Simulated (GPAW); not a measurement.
# Sc K ELNES/XANES of Sc on a B site (antisite) in ScB2 from DFT, part 2 of 3

What would an atomic-resolution core-loss or X-ray measurement see at and around this defect? System: Sc on a B site (antisite) in ScB2.

GPAW 26.7.0; X-ray absorption from dipole matrix elements to empty bands, plane-wave PAW LDA.

So far. Step 3 (The field without a hole): The mesh shows no gap, so the system is treated as a metal and the core electron is put at the Fermi level (neutral cell).

**5. Spectrum with XCH, Sc atom 9**

The holes are 6.3 Å apart. In GPAW the data set carries the hole's charge, so charge=0 means a charged cell and charge=-1 a neutral one. The excited electron is kept in the cell, where it fills the lowest empty states and screens the hole. After the field has converged, empty bands are computed with the density fixed and the dipole matrix elements are summed.

The absorber has 3 B at 2.16 Å (trigonal planar; the defect atom itself).

Contents of xas.py:

```python
import numpy as np
from ase import Atoms
from ase.parallel import parprint, paropen
from gpaw import GPAW, PW, FermiDirac, Mixer, MixerDif, setup_paths
from gpaw.test import gen
setup_paths.insert(0, '.')
gen('Sc', name='fch1s', xcname='LDA', corehole=(1, 0, 1), write_xml=True)
from gpaw.mpi import world
world.barrier()

atoms = Atoms('Sc9B15',
    cell=[[3.15, -5.45596004, 0],
     [-3.15, -5.45596004, 0],
     [0, 0, -7.04]],
    scaled_positions=[[0.9928178, 0.0148127, 0.0120377],
     [0.5009719, 0.9994818, 0.0148825],
     [0.9929467, 0.0136034, 0.4897618],
     [0.9923093, 0.4919162, 0.0129323],
     [0.4994135, 0.9998542, 0.4866695],
     [0.5158842, 0.4921146, 0.013116],
     [0.9925505, 0.4928847, 0.4892071],
     [0.5151265, 0.4924168, 0.4886474],
     [0.1695893, 0.6628749, 0.7532801],
     [0.6710817, 0.6578725, 0.7511413],
     [0.1667343, 0.6664245, 0.2502985],
     [0.1563537, 0.1721132, 0.7509344],
     [0.6646423, 0.6708616, 0.2508828],
     [0.671201, 0.1722011, 0.7505656],
     [0.1710219, 0.1641776, 0.2507],
     [0.6648112, 0.1640374, 0.2508548],
     [0.7728164, 0.8644315, 0.7489133],
     [0.3635387, 0.8652702, 0.751888],
     [0.8339822, 0.8328626, 0.250571],
     [0.8329095, 0.3340975, 0.7505874],
     [0.3330881, 0.832926, 0.2506928],
     [0.3661283, 0.2673397, 0.7509839],
     [0.8337577, 0.3327269, 0.2509056],
     [0.3331694, 0.3335139, 0.2507146]],
    pbc=True)
atoms.calc = calc = GPAW(legacy_gpaw=True, mode=PW(400, force_complex_dtype=True), xc='LDA', setups={8: 'fch1s'},
    kpts={'size': (3, 3, 2), 'gamma': True}, occupations=FermiDirac(0.1),
    charge=-1, mixer=Mixer(0.1, 5, 50), maxiter=150,
    convergence={'density': 0.0001, 'eigenstates': 1e-6}, txt='scf.txt')
energy = atoms.get_potential_energy() + calc.get_reference_energy()
ef = calc.get_fermi_level()
out = dict(energy=energy, fermi=ef, forces=atoms.get_forces().tolist())
parprint(f'all-electron energy {energy:.4f} eV, Fermi level {ef:.4f} eV')
ev = np.array([[calc.get_eigenvalues(k, s) for k in range(len(calc.get_ibz_k_points()))] for s in range(calc.get_number_of_spins())])
out['homo'], out['lumo'], out['counts'] = ev[ev < ef].max(), ev[ev > ef].min(), sorted(set((ev < ef).sum((0, 2)).tolist()))
out['filled'] = (ev[:, 0] < ef).sum(1).tolist()

from ase.units import Ha
from gpaw.xas import dipole_matrix_elements
nb = int(calc.get_number_of_electrons() / 2) + 160
top, nb = nb, nb + 8 + nb // 12
nscf = calc.fixed_density(kpts={'size': (4, 4, 3), 'gamma': True}, nbands=nb,
    convergence={'bands': top, 'eigenstates': 5e-3}, maxiter=60, txt='nscf.txt')
cell = atoms.cell.array
ops = [cell.T @ U.T @ np.linalg.inv(cell.T) for U in nscf.wfs.kd.symmetry.op_scc]
E = np.arange(-6, 28, 0.1)
fwhm = np.interp(E, [4, 25], [0.9, 3.5])
Y, X, zero, highest = 0, 0, 1e9, 1e9
for spin in range(nscf.get_number_of_spins()):
    wfs = nscf.wfs
    mine = wfs.bd.get_slice()  # this rank's bands
    A = dipole_matrix_elements(wfs.setups[8])
    eps = np.zeros((wfs.kd.nibzkpts, nb))
    d = np.zeros((3, A.shape[1], wfs.kd.nibzkpts, nb), complex)
    for kpt in wfs.kpt_u:
        if kpt.s == spin and 8 in kpt.P_ani:
            eps[kpt.k, mine] = kpt.eps_n * Ha
            d[:, :, kpt.k, mine] = (kpt.weight * wfs.nspins / 2) ** 0.5 * np.inner(A, kpt.P_ani[8])
    world.sum(eps)
    world.sum(d)
    T = np.einsum('amkn,bmkn->abkn', d, d.conj()).real
    T = sum(np.einsum('ai,ijkn,bj->abkn', R, T, R) for R in ops) / len(ops)
    empty = eps > ef
    zero, highest = min(zero, eps[empty].min()), min(highest, eps[:, top - 1].min())
    lines = [(eps, T, empty)] if spin == 0 else lines + [(eps, T, empty)]
for eps, T, empty in lines:
    f = np.einsum('aakn->akn', T).reshape(3, -1)
    x = eps.ravel() - zero
    w = np.interp(x, E, fwhm) / 2.35482
    g = np.exp(-0.5 * ((E[:, None] - x) / w) ** 2) / (w * (2 * np.pi) ** 0.5)
    Y = Y + (f * empty.ravel()) @ g.T
    X = X + (f * ~empty.ravel()) @ g.T
out.update(E=E.round(2).tolist(), xas=Y.tolist(), xes=X.tolist(), zero=zero, valid=highest - zero, nk=len(eps), nb=nb)
for i in range(0, len(E), 10):
    parprint(f'{E[i]:7.2f}', *(f'{v:10.3e}' for v in Y[:, i]))
import json
with paropen('out.json', 'w') as f:
    json.dump(out, f)
```

On the command line:

```bash
$ OMP_NUM_THREADS=1 mpirun -n 4 gpaw python xas.py
```

Numbers of over 12 decimals in the logs are rounded to 6 here.

The program printed:

```text
Input parameters:
  charge: -1
  convergence: {density: 0.0001,
                eigenstates: 1e-06}
  kpts: {gamma: True,
         size: (3, 3, 2)}
  maxiter: 150
  mixer: {backend: pulay,
          beta: 0.1,
          method: separate,
          nmaxold: 5,
          weight: 50}
  mode: {ecut: 400.0,
         force_complex_dtype: True,
         name: pw}
  occupations: {fixmagmom: False,
                name: fermi-dirac,
                width: 0.1}
  setups: {8: fch1s}

Initialize ...

[... PAW data sets ...]

Reference energy: -192108.325361  # eV

Spin-paired calculation

[... convergence settings ...]
Symmetries present (total): 1
  [... symmetry matrices ...]

18 k-points: 3 x 3 x 2 Monkhorst-Pack grid + [0.000000,0.000000,1/4]
10 k-points in the irreducible part of the Brillouin zone
       k-points in crystal coordinates                weights
   0:     0.00000000    0.00000000    0.00000000          1/18
   1:     0.00000000    0.00000000    0.50000000          1/18
   2:     0.00000000    0.33333333    0.00000000          2/18
   3:     0.00000000    0.33333333    0.50000000          2/18
   4:     0.33333333   -0.33333333    0.00000000          2/18
   5:     0.33333333   -0.33333333    0.50000000          2/18
   6:     0.33333333    0.00000000    0.00000000          2/18
   7:     0.33333333    0.00000000    0.50000000          2/18
   8:     0.33333333    0.33333333    0.00000000          2/18
   9:     0.33333333    0.33333333    0.50000000          2/18

Wave functions: Plane wave expansion
  Cutoff energy: 400.000 eV
  Number of coefficients (min, max): 4354, 4445
  Pulay-stress correction: 0.000000 eV/Ang^3 (de/decut=0.000000)
  Using FFTW library
  Wavefunction extrapolation:
    Improved wavefunction reuse through dual PAW basis

Occupation numbers: Fermi-Dirac:
  width: 0.1000  # eV

Eigensolver
   Davidson(niter=2)

Densities:
  Coarse grid: 30*30*35 grid
  Fine grid: 60*60*70 grid
  Total Charge: 0.000000

Density mixing:
  Method: separate
  Backend: pulay
  Linear mixing parameter: 0.1
  old densities: 5
  Width of damping distribution: 1.1
  Damping of long wavelength oscillations: 50

[... Hamiltonian set-up ...]
Number of atoms: 24
Number of atomic orbitals: 177
Number of bands in calculation: 91
Number of valence electrons: 145
Bands to converge: occupied

... initialized

Initializing position-dependent things.

Density initialized from atomic densities
Creating initial wave functions:
  91 bands from LCAO basis set

             ScB     Sc
          B   B   B
        Sc     Sc
            B
           B ScB     Sc
               B
        ScSc   Sc B
         B  B   B
          B

Atomic positions and initial magnetic moments

Positions:
   0 Sc     3.080716   -5.497592   -0.084745    ( 0.0000,  0.0000,  0.0000)
   1 Sc    -1.570306   -8.186415   -0.104773    ( 0.0000,  0.0000,  0.0000)
   2 Sc     3.084931   -5.491697   -3.447923    ( 0.0000,  0.0000,  0.0000)
   3 Sc     1.576238   -8.097875   -0.091043    ( 0.0000,  0.0000,  0.0000)
   4 Sc    -1.576388   -8.179945   -3.426153    ( 0.0000,  0.0000,  0.0000)
   5 Sc     0.074874   -5.499601   -0.092337    ( 0.0000,  0.0000,  0.0000)
   6 Sc     1.573947   -8.104475   -3.444018    ( 0.0000,  0.0000,  0.0000)
[...]
21 B      0.311184   -3.456176   -5.286927    ( 0.0000,  0.0000,  0.0000)
  22 B      1.578247   -6.364293   -1.766375    ( 0.0000,  0.0000,  0.0000)
  23 B     -0.001085   -3.637397   -1.765031    ( 0.0000,  0.0000,  0.0000)

Unit cell:
           periodic     x           y           z      points  spacing
  1. axis:    yes    3.150000   -5.455960    0.000000    30     0.1819
  2. axis:    yes   -3.150000   -5.455960    0.000000    30     0.1819
  3. axis:    yes    0.000000    0.000000   -7.040000    35     0.2011

  Lengths:   6.300000   6.300000   7.040000
  Angles:   90.000000  90.000000  60.000000

Effective grid spacing dv^(1/3) = 0.1973

iter:   1  -218.008297
iter:   2  -195.024161   +0.29  -0.98
iter:   3  -190.956116   -0.29  -1.17
iter:   4  -194.413711   +0.19  -1.24
iter:   5  -187.741969   -0.16  -1.29
iter:   6  -187.773272   -0.67  -1.72
iter:   7  -187.625486   -1.06  -1.69
iter:   8  -187.560196   -1.21  -1.62
iter:   9  -187.605491c  -1.49  -2.06
iter:  10  -187.557432c  -2.04  -2.25
iter:  11  -187.550840c  -2.47  -2.56
iter:  12  -187.545393c  -2.71  -2.81
iter:  13  -187.546851c  -3.24  -3.00
iter:  14  -187.546967c  -3.47  -3.20
iter:  15  -187.546900c  -3.50  -3.25
iter:  16  -187.547044c  -3.87  -3.65
iter:  17  -187.547075c  -4.30  -3.88
iter:  18  -187.547082c  -4.62  -3.88
iter:  19  -187.547010c  -4.85  -3.94
iter:  20  -187.547064c  -5.09  -4.36c
iter:  21  -187.547054c  -5.28  -4.45c
iter:  22  -187.547054c  -5.57  -4.52c
iter:  23  -187.547041c  -5.81  -4.56c
iter:  24  -187.547050c  -6.10c -4.80c

Converged after 24 iterations.

Dipole moment: (1.931761, 0.664104, 11.306715) |e|*Ang

Energy contributions relative to reference atoms: (reference = -192108.325361)

Kinetic:       +146.591608
Potential:     -114.467423
External:        +0.000000
XC:            -220.948915
Entropy (-ST):   -0.278610
Local:           +1.416986
SIC:             +0.000000
--------------------------
Free energy:   -187.686355
Extrapolated:  -187.547050

Showing only first 2 kpts
 Kpt  Band  Eigenvalues  Occupancy
  0    70      8.36330    1.99931
  0    71      8.56726    1.99474
  0    72      8.91813    1.83795
  0    73      9.34241    0.28023

  1    70      8.22189    1.99983
  1    71      8.81541    1.93880
  1    72      8.84779    1.91638
[...]
Fermi level: 9.16098

No gap
No difference between direct/indirect transitions

Forces in eV/Ang:
  0 Sc    0.27773    0.16660    0.36196
  1 Sc   -0.00326    0.00995   -0.03155
  2 Sc    0.27320    0.15698   -0.36970
  3 Sc   -0.00433   -0.31795    0.36228
  4 Sc    0.01562   -0.01253    0.04816
  5 Sc   -0.26082    0.15078    0.36097
  6 Sc   -0.00073   -0.31121   -0.35603
[...]
21 B    -1.12215   -0.63896    0.01796
 22 B    -0.00278    0.00156   -0.01095
 23 B     0.00731   -0.00483   -0.00759
Scalar-relativistic atomic LDA calculation for Sc (Scandium, Z=21)
Core hole in 1s state (1s occupation: 1.0)
600 radial gridpoints.
|------------------------------------------------|
|------------------------------------------------|
[... the atom generator's iteration count ...]

Energy contributions:
-------------------------
Kinetic:     +599.923904
XC:           -31.351934
Potential:  -1165.237108
-------------------------
Total:       -596.665138

state      eigenvalue         ekin         rmax
-----------------------------------------------
1s^1.0 :  -170.075968   218.559873        0.047
2s^2.0 :   -19.622389    39.292564        0.276
2p^6.0 :   -16.820642    39.107669        0.221
3s^2.0 :    -2.695770     8.374742        0.880
3p^6.0 :    -1.901345     7.380150        0.895
3d^1.0 :    -0.610272     4.556744        0.924
4s^2.0 :    -0.439327     1.272882        2.638
4p^0.0 :    -0.291045     0.931272        3.098
-----------------------------------------------
(units: Bohr and Hartree)

Generating PAW setup
Kinetic energy of the core from tauc = 534.299129
Cutoffs:
rc(s)=2.320
rc(p)=2.420
rc(d)=2.260
rc(vbar)=2.260
rc(comp)=2.320
rc(nct)=2.420

Kinetic energy of the core states: 531.791014
Charge: 1.0
Core electrons: 9.0
Valence electrons: 11.0
Pseudo-core charge: 0.000001
Shape function alpha=1.858
Pseudo-electron charge 4.365555
state    eigenvalue         norm
--------------------------------
3s(2) :    -2.695770     0.374397
4s(2) :    -0.439327     0.979167
3p(6) :    -1.901345     0.210513
4p(0) :    -0.291045     0.976764
3d(1) :    -0.610272     0.395350
*d    :     0.389728
--------------------------------

Diagonalizing with gridspacing h=0.050

state   all-electron     PAW
-------------------------------
3s:      -2.695770    -2.696238
3p:      -1.901345    -1.902305
3d:      -0.610272    -0.610960
*f:                   -0.029235
-------------------------------
all-electron energy -192295.8724 eV, Fermi level 9.1610 eV
[...]
25.00  9.356e-07  9.480e-07  6.683e-07
  26.00  8.902e-07  9.041e-07  5.709e-07
  27.00  8.171e-07  8.298e-07  4.977e-07
```

It took 5.5 min on 4 MPI ranks of Arm Neoverse V1, shared host; peak memory 0.59 GiB; 22 min of CPU time.

The Sc K spectrum, Sc atom 9, excited-electron core hole (neutral cell) (energy from the lowest empty level; intensity scaled to a mean of 1 over the first 20 eV):

| E (eV) | isotropic | ε ∥ x | ε ∥ z |
| --- | --- | --- | --- |
| -2.0 | 0.00 | 0.00 | 0.00 |
| -1.5 | 0.00 | 0.00 | 0.00 |
| -1.0 | 0.01 | 0.02 | 0.00 |
| -0.5 | 0.23 | 0.30 | 0.08 |
| 0.0 | 1.17 | 1.37 | 0.76 |
| 0.5 | 1.81 | 1.67 | 2.08 |
| 1.0 | 1.48 | 1.34 | 1.77 |
| 1.5 | 1.78 | 2.12 | 1.08 |
| 2.0 | 1.45 | 1.60 | 1.14 |
| 2.5 | 1.03 | 0.82 | 1.45 |
| 3.0 | 1.09 | 0.92 | 1.43 |
| 3.5 | 1.15 | 1.04 | 1.35 |
| 4.0 | 0.97 | 0.96 | 1.00 |
| 4.5 | 0.82 | 0.87 | 0.73 |
| 5.0 | 0.80 | 0.93 | 0.53 |
| 5.5 | 0.87 | 1.03 | 0.53 |
| 6.0 | 0.89 | 0.99 | 0.68 |
| 6.5 | 0.69 | 0.67 | 0.73 |
| 7.0 | 0.54 | 0.42 | 0.77 |
| 7.5 | 0.52 | 0.33 | 0.91 |
| 8.0 | 0.54 | 0.29 | 1.06 |
| 8.5 | 0.57 | 0.26 | 1.18 |
| 9.0 | 0.63 | 0.27 | 1.35 |
| 9.5 | 0.65 | 0.33 | 1.31 |
| 10.0 | 0.61 | 0.43 | 0.98 |
| 10.5 | 0.60 | 0.56 | 0.67 |
| 11.0 | 0.62 | 0.66 | 0.52 |
| 11.5 | 0.61 | 0.70 | 0.44 |
| 12.0 | 0.61 | 0.70 | 0.40 |
| 12.5 | 0.63 | 0.72 | 0.43 |
| 13.0 | 0.69 | 0.75 | 0.54 |
| 13.5 | 0.77 | 0.79 | 0.70 |
| 14.0 | 0.84 | 0.83 | 0.86 |
| 14.5 | 0.91 | 0.87 | 0.98 |
| 15.0 | 0.97 | 0.92 | 1.05 |
| 15.5 | 1.03 | 1.00 | 1.10 |
| 16.0 | 1.12 | 1.09 | 1.17 |
| 16.5 | 1.22 | 1.18 | 1.32 |
| 17.0 | 1.33 | 1.21 | 1.58 |
| 17.5 | 1.43 | 1.19 | 1.93 |
| 18.0 | 1.52 | 1.15 | 2.27 |
| 18.5 | 1.58 | 1.14 | 2.47 |
| 19.0 | 1.60 | 1.20 | 2.44 |
| 19.5 | 1.61 | 1.34 | 2.19 |
| 20.0 | 1.62 | 1.52 | 1.85 |
| 20.5 | 1.65 | 1.72 | 1.54 |
| 21.0 | 1.68 | 1.86 | 1.34 |
| 21.5 | 1.70 | 1.92 | 1.26 |
| 22.0 | 1.69 | 1.91 | 1.26 |
| 22.5 | 1.67 | 1.86 | 1.29 |
| 23.0 | 1.63 | 1.79 | 1.32 |
| 23.5 | 1.60 | 1.73 | 1.34 |
| 24.0 | 1.58 | 1.70 | 1.32 |
| 24.5 | 1.55 | 1.68 | 1.26 |
| 25.0 | 1.51 | 1.66 | 1.18 |
| 25.5 | 1.46 | 1.63 | 1.10 |
| 26.0 | 1.40 | 1.58 | 1.01 |
| 26.5 | 1.33 | 1.52 | 0.94 |
| 27.0 | 1.27 | 1.45 | 0.88 |
| 27.5 | 1.21 | 1.38 | 0.84 |

Main maxima below 27 eV (height): 0.5 eV (1.81), 1.6 eV (1.80), 3.4 eV (1.16), 5.8 eV (0.91), 9.4 eV (0.66) and 21.6 eV (1.70). A K edge sees empty p states, which here mix into the lowest empty bands, so that weight starts at the zero.

The total-energy difference is 4492.21 eV. One term is added: -21.68 eV, since the hole is spin-paired here and a spin-polarised one costs that much less in the free atom (computed apart). The photon energy is then 4470.53 eV. The tabulated edge of the element is 4492 eV. The functional leaves an error in such absolute values: in the free atom LDA prices this hole 12.5 eV below PBE (computed apart), and PBE is itself good to a few eV.

**6. Cell without a hole, the energy reference**

The absorbing element, whose data set is made anew, changes for the next run, so it gets a reference energy of its own.

Contents of scf.py:

```python
import numpy as np
from ase import Atoms
from ase.parallel import parprint, paropen
from gpaw import GPAW, PW, FermiDirac, Mixer, MixerDif, setup_paths
from gpaw.test import gen
setup_paths.insert(0, '.')
gen('B', name='nch1s', xcname='LDA', corehole=(1, 0, 0), write_xml=True)
from gpaw.mpi import world
world.barrier()

atoms = Atoms('Sc9B15',
    cell=[[3.15, -5.45596004, 0],
     [-3.15, -5.45596004, 0],
     [0, 0, -7.04]],
    scaled_positions=[[0.9928178, 0.0148127, 0.0120377],
     [0.5009719, 0.9994818, 0.0148825],
     [0.9929467, 0.0136034, 0.4897618],
     [0.9923093, 0.4919162, 0.0129323],
     [0.4994135, 0.9998542, 0.4866695],
     [0.5158842, 0.4921146, 0.013116],
     [0.9925505, 0.4928847, 0.4892071],
     [0.5151265, 0.4924168, 0.4886474],
     [0.1695893, 0.6628749, 0.7532801],
     [0.6710817, 0.6578725, 0.7511413],
     [0.1667343, 0.6664245, 0.2502985],
     [0.1563537, 0.1721132, 0.7509344],
     [0.6646423, 0.6708616, 0.2508828],
     [0.671201, 0.1722011, 0.7505656],
     [0.1710219, 0.1641776, 0.2507],
     [0.6648112, 0.1640374, 0.2508548],
     [0.7728164, 0.8644315, 0.7489133],
     [0.3635387, 0.8652702, 0.751888],
     [0.8339822, 0.8328626, 0.250571],
     [0.8329095, 0.3340975, 0.7505874],
     [0.3330881, 0.832926, 0.2506928],
     [0.3661283, 0.2673397, 0.7509839],
     [0.8337577, 0.3327269, 0.2509056],
     [0.3331694, 0.3335139, 0.2507146]],
    pbc=True)
atoms.calc = calc = GPAW(legacy_gpaw=True, mode=PW(400, force_complex_dtype=True), xc='LDA', setups={21: 'nch1s'},
    kpts={'size': (3, 3, 2), 'gamma': True}, occupations=FermiDirac(0.1),
    charge=0, mixer=Mixer(0.1, 5, 50), maxiter=150,
    convergence={'density': 0.0001, 'eigenstates': 1e-6}, txt='scf.txt')
energy = atoms.get_potential_energy() + calc.get_reference_energy()
ef = calc.get_fermi_level()
out = dict(energy=energy, fermi=ef, forces=atoms.get_forces().tolist())
parprint(f'all-electron energy {energy:.4f} eV, Fermi level {ef:.4f} eV')
ev = np.array([[calc.get_eigenvalues(k, s) for k in range(len(calc.get_ibz_k_points()))] for s in range(calc.get_number_of_spins())])
out['homo'], out['lumo'], out['counts'] = ev[ev < ef].max(), ev[ev > ef].min(), sorted(set((ev < ef).sum((0, 2)).tolist()))
out['filled'] = (ev[:, 0] < ef).sum(1).tolist()
import json
with paropen('out.json', 'w') as f:
    json.dump(out, f)
```

On the command line:

```bash
$ OMP_NUM_THREADS=1 mpirun -n 4 gpaw python scf.py
```

The program printed:

```text
Input parameters:
  convergence: {density: 0.0001,
                eigenstates: 1e-06}
  kpts: {gamma: True,
         size: (3, 3, 2)}
  maxiter: 150
  mixer: {backend: pulay,
          beta: 0.1,
          method: separate,
          nmaxold: 5,
          weight: 50}
  mode: {ecut: 400.0,
         force_complex_dtype: True,
         name: pw}
  occupations: {fixmagmom: False,
                name: fermi-dirac,
[...]
2s(2) :    -0.344821     1.005361
*s    :     0.655179
2p(1) :    -0.136481     0.982498
*p    :     0.863519
*d    :     0.000000
--------------------------------

Diagonalizing with gridspacing h=0.050

state   all-electron     PAW
-------------------------------
2s:      -0.344821    -0.345234
2p:      -0.136481    -0.136840
*d:                    0.041809
*f:                    0.072211
-------------------------------
all-electron energy -196788.0838 eV, Fermi level 9.2496 eV
[key lines of the parts left out:]
Converged after 24 iterations.
Dipole moment: (1.828856, 0.748284, 11.123078) |e|*Ang
Free energy:   -174.333280
Fermi level: 9.24960
```

Elapsed: 72 s, on 4 MPI ranks; peak memory 0.3 GiB; 4.8 min of CPU time.

Reference energy: -196788.084 eV with the cores included.

(Part 2 of 3 ends here.)

[Banner, clock and machine lines of the logs are left out without a mark of their own.]

[Logs are printed without paths, hosts, clocks, repeated set-up lines and the standing remarks that a program may print on its own settings, such as how far it seeks lower states.]

[Hosts, paths, dates, database ids (printed as entryN), source tags and the programs' standing remarks are cut or masked in the printed files.]

[Lists of maxima count a maximum above −3 eV only where it reaches 4 % of the highest in the window and stands out from its surroundings by 2 % of it (1.5 % where it reaches 55 %); shoulders and weaker maxima are passed over, and of the rest the first, up to two pre-edge ones and the few strongest are named.]
